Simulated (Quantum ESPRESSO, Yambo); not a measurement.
RbBr (Fm-3m), treated twice.

The database entry behind the starting cell differs from later determinations by our own check (about 0.5 % short), so it need not match the best structure at ambient conditions.

It takes space group Fm-3m (No. 225, cubic). Conventional cell: a = 6.854 Å, b = 6.854 Å, c = 6.854 Å, α = 90.00°, β = 90.00°, γ = 90.00°. Nearest to Rb lie 6 Br at 3.43 Å. Br has 6 Rb at 3.43 Å nearest. Farther neighbours and most contacts between anions are not listed.

```xyz
2
Lattice="0.0000 3.4270 3.4270 3.4270 0.0000 3.4270 3.4270 3.4270 0.0000" Properties=species:S:1:pos:R:3 pbc="T T T"
Rb    0.0000    0.0000    0.0000
Br    3.4270    3.4270    3.4270
```

The cell and positions come from the Crystallography Open Database and are kept as given unless a step says otherwise.

The first (Yambo, G0W0 on PBE, norm-conserving files, 4×4×4 mesh, 149 bands, screening to 156.5 eV, Godby-Needs plasmon pole) moved the gap on the mesh from 4.36 eV to 7.53 eV.

Question: What gap does the second give (Yambo, one-shot Hartree-Fock on PBE, norm-conserving files, 4×4×4 mesh, 149 bands, static)?

12.85 eV, that is +5.32 eV from the first. Without screening, exchange opens the gap far too much.

The many-body steps are scalar-relativistic: spin-orbit coupling is not in them.

Wall times in the study that this comes from, which may hold more runs than are used here (RbBr, 2 atoms, cutoff 76 Ry), all on 4 MPI ranks of Arm Neoverse N1, shared host:

| program | run | level | k-mesh | bands | screening cutoff | frequencies | wall time |
| --- | --- | --- | --- | --- | --- | --- | --- |
| Quantum ESPRESSO's pw.x | SCF | PBE | 6×6×6 | – | – | – | 24 s |
| Quantum ESPRESSO's pw.x | states at fixed density | PBE | 4×4×4 | 348 | – | – | 1.7 min |

Each time is that of one step. Some steps read the files of earlier runs, which need not all be listed here.

[Paths, hosts, dates, memory and timing lines, banners, echoed tables and standing remarks are left out of the program output.]

[Logs are printed without paths, hosts, clocks, repeated set-up lines and the standing remarks that a program may print on its own settings, such as how far it seeks lower states.]

[Runs of the session that timed out or met a known fault of the program may be left out.]

[Hosts, paths, dates, database ids (printed as entryN), source tags and the programs' standing remarks are cut or masked in the printed files.]

[This study's Quantum ESPRESSO runs used version 7.5.]
